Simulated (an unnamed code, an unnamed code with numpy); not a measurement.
# CdS (Hawleyite): band edges against volume, part 4 of 4

Wanted: the band edges of CdS (Hawleyite) over a range of volumes. The cell was relaxed beforehand at this level; its volume lies 3.9 % under that of the starting entry.

unnamed code; DFT LDA, scalar-relativistic, plane waves, PAW.

So far, gap on the ground-state mesh (eV): step 2 (tight relaxation) 0.947; step 8 (curvature at the band edges, V/V0 1.03) 0.885; step 11 (curvature at the band edges, V/V0 0.97) 1.01; step 14 (effective masses, V/V0 0.94) 1.07; step 17 (effective masses, V/V0 0.9) 1.15.

**18. Another volume, V/V0 0.85**

The next volume of the series.

The cell differs from the one that the last finished run ended in (a 3.930 → 3.856 Å, b 3.930 → 3.856 Å, c 3.930 → 3.856 Å).

input.yaml reads:

```yaml
crystal:
  lattice:
    - [0.0, 2.7264786891, 2.7264786891]
    - [2.7264786891, 0.0, 2.7264786891]
    - [2.7264786891, 2.7264786891, 0.0]
  atoms:
    - { symbol: Cd, position: [0.0, 0.0, 0.0] }
    - { symbol: S, position: [0.75, 0.75, 0.75] }
kpoints:
  mp_grid: { grid: [8, 8, 8] }
hamiltonian:
  xc: lda
scf:
  occupations: { method: gaussian, width: 0.02 }
output:
  forces: true
  stress: true
  eigenvalues: true
```

On the command line:

```console
$ dft run input.yaml --threads 4 --pin off --max-ram 8192MiB --backend cpu --events-out ev --progress --plain --runs-dir out
```

Numbers of over 12 decimals in the logs are rounded to 6 here.

Log:

```text
[...]
Crystal: 2 atoms, lattice volume = 40.536 Å³
Basis set: ecut = 420 eV, 821 PW (Γ)
Bands: 17, of which v1, the nominal top of the filled ones, is band 13 counted from 1 (12 counted from 0)
Symmetry: 24 space group operations
[...]
k-points: 29 of 512 (time reversal used)
[...]
--- Band table (eV; the first three rows and the last of 29) ---
  k-point 0: bands = [... 9 lower, 1.8936, 9.8841, 9.8841, 9.8841, 11.1384, 16.0520, 16.0520, 16.0520]
  k-point 1: bands = [... 9 lower, 1.8907, 8.6571, 9.7004, 9.7004, 12.0239, 15.8564, 16.3105, 16.3105]
  k-point 2: bands = [... 9 lower, 1.8986, 6.7915, 9.2929, 9.2929, 12.7620, 16.0778, 16.6906, 16.6906]
  k-point 28: bands = [... 9 lower, 2.9496, 4.7701, 6.4768, 6.8424, 15.0193, 15.9291, 17.1620, 17.5658]
[key lines of the parts left out:]
SCF converged after 6 iterations
Free energy (F): -8988.336314 eV
Fermi energy:    10.511450 eV
P = ⅓ Tr σ = 16.0650 GPa (160.650 kbar)
```

It took 0.53 s on 4 threads of Arm Neoverse V2, shared host; peak memory 0.35 GiB; 1.6 s of CPU time.

The run ends at a pressure of 16.07 GPa.

**19. Band mesh and path, band mesh 16×16×16, V/V0 0.85**

input.yaml, the sections that differ from step 18:

```yaml
kpoints:
  mp_grid: { grid: [8, 8, 8] }
  band_path:
    path:
      - [[0.0, 0.0, 0.0], [-0.5, -0.5, 0.0], [-0.375, -0.375, 0.25]]
      - [[-0.375, 0.0, 0.375], [0.0, 0.0, 0.0], [0.0, 0.0, 0.5], [-0.5, -0.25, 0.25], [-0.5, -0.5, 0.0]]
    npoints: 8
scf:
  occupations: { method: gaussian, width: 0.01 }
  n_extra_bands: 8
output:
  eigenvalues: true
  boltztrap: { nscf_kmesh: [16, 16, 16] }
checkpoint:
  read: start.run
  write: ck
  compress: false
  write_wavefunctions: false
  write_every: 100000
# crystal, hamiltonian: as in step 18
```

Log:

```text
[...]
Crystal: 2 atoms, lattice volume = 40.536 Å³
Basis set: ecut = 420 eV, 821 PW (Γ)
Bands: 21, of which v1, the nominal top of the filled ones, is band 13 counted from 1 (12 counted from 0)
Symmetry: 24 space group operations
[...]
k-points: 29 of 512 (time reversal used)
[...]
--- Band table (eV; the first three rows and the last of 29) ---
  k-point 0: bands = [... 9 lower, 1.8935, 9.8841, 9.8841, 9.8841, 11.1384, 16.0520, 16.0520, 16.0520, ... 4 higher]
  k-point 1: bands = [... 9 lower, 1.8905, 8.6571, 9.7004, 9.7004, 12.0239, 15.8564, 16.3105, 16.3105, ... 4 higher]
  k-point 2: bands = [... 9 lower, 1.8985, 6.7915, 9.2929, 9.2929, 12.7619, 16.0778, 16.6905, 16.6905, ... 4 higher]
  k-point 28: bands = [... 9 lower, 2.9495, 4.7700, 6.4767, 6.8423, 15.0193, 15.9290, 17.1620, 17.5657, ... 4 higher]
[key lines of the parts left out:]
SCF converged after 2 iterations
Free energy (F): -8988.336314 eV
Fermi energy:    10.511299 eV
```

The job ended after 2.5 s (4 threads; peak memory 0.36 GiB).

**20. Curvature at the band edges, V/V0 0.85**

input.yaml, the sections that differ from step 19:

```yaml
kpoints:
  mp_grid: { grid: [8, 8, 8] }
output:
  eigenvalues: true
  eigenstates:
    kpoints:
      - [0.0, 0.0, 0.0]
      - [0.0, 0.00347146, 0.00347146]
      - [0.00347146, 0.0, 0.00347146]
      - [0.00347146, 0.00347146, 0.0]
      - [0.002454693, 0.002454693, 0.004909386]
      - [-0.002454693, 0.002454693, 0.0]
      - [0.002454693, 0.004909386, 0.002454693]
      - [-0.002454693, 0.0, 0.002454693]
      [... 98 more points cut here ...]
# crystal, hamiltonian, scf, checkpoint: as in step 19
```

Log:

```text
[...]
Crystal: 2 atoms, lattice volume = 40.536 Å³
Basis set: ecut = 420 eV, 821 PW (Γ)
Bands: 21, of which v1, the nominal top of the filled ones, is band 13 counted from 1 (12 counted from 0)
Symmetry: 24 space group operations
[...]
k-points: 29 of 512 (time reversal used)
[...]
--- Band table (eV; the first three rows and the last of 29) ---
  k-point 0: bands = [... 9 lower, 1.8935, 9.8841, 9.8841, 9.8841, 11.1384, 16.0520, 16.0520, 16.0520, ... 4 higher]
  k-point 1: bands = [... 9 lower, 1.8905, 8.6571, 9.7004, 9.7004, 12.0239, 15.8564, 16.3105, 16.3105, ... 4 higher]
  k-point 2: bands = [... 9 lower, 1.8985, 6.7915, 9.2929, 9.2929, 12.7619, 16.0778, 16.6905, 16.6905, ... 4 higher]
  k-point 28: bands = [... 9 lower, 2.9495, 4.7700, 6.4767, 6.8423, 15.0193, 15.9290, 17.1620, 17.5657, ... 4 higher]
[key lines of the parts left out:]
SCF converged after 2 iterations
Free energy (F): -8988.336314 eV
Fermi energy:    10.511299 eV
```

Run time: 1.8 s. Hardware: 4 threads; peak memory 0.36 GiB; 6.5 s of CPU time.

At V/V0 = 0.85 the gap is 1.25 eV, from Γ to Γ, against 1.15 eV (Γ to Γ) at 0.9.

**21. The series**

This step: DFT LDA, scalar-relativistic, plane waves, PAW (unnamed code with numpy post-processing).

Series, by row:

```
V/V0  pressure (GPa)  gap (eV)  VBM  CBM  electron conductivity mass (m_e)  hole conductivity mass (m_e)
1.06           -3.47     0.824    Γ    Γ                            0.0947                         0.892
1.03           -1.88    0.8852    Γ    Γ                            0.0997                         0.862
0.97            2.23     1.009    Γ    Γ                              0.11                         0.803
0.94            4.86     1.071    Γ    Γ                             0.115                         0.774
 0.9            9.14     1.154    Γ    Γ                             0.121                         0.734
0.85           16.07     1.254    Γ    Γ                             0.129                         0.664
```

Table of gap by pressure:

```
pressure (GPa)  gap (eV)
         -3.47     0.824
         -1.88     0.885
          2.23      1.01
          4.86      1.07
          9.14      1.15
         16.07      1.25
```

**22. Outcome**

```
V/V0, first and last                             : 1.06 and 0.85
pressure (GPa), first and last                   : -3.47 and 16.07
gap (eV), first and last                         : 0.824 and 1.254
electron conductivity mass (m_e), first and last : 0.0947 and 0.129
hole conductivity mass (m_e), first and last     : 0.892 and 0.664
```

In words: A parabola through the 4 points from -3.5 to 4.9 GPa with the conduction minimum at Γ gives a gap of 0.95 eV and a slope of 31 meV/GPa at zero pressure. The gap opens with pressure over the whole range. A real crystal may change phase within this range. Semilocal functionals usually give gaps that are too small, and light masses that are too light along with them. Spin–orbit coupling is left out, which can shift and split bands of the heavier elements.

[Launcher and loader lines and one remark on files are left out of these logs.]

[Logs are printed without paths, hosts, clocks, repeated set-up lines and the standing remarks that a program may print on its own settings, such as how far it seeks lower states.]

[Hosts, paths, dates, database ids (printed as entryN), source tags and the programs' standing remarks are cut or masked in the printed files.]
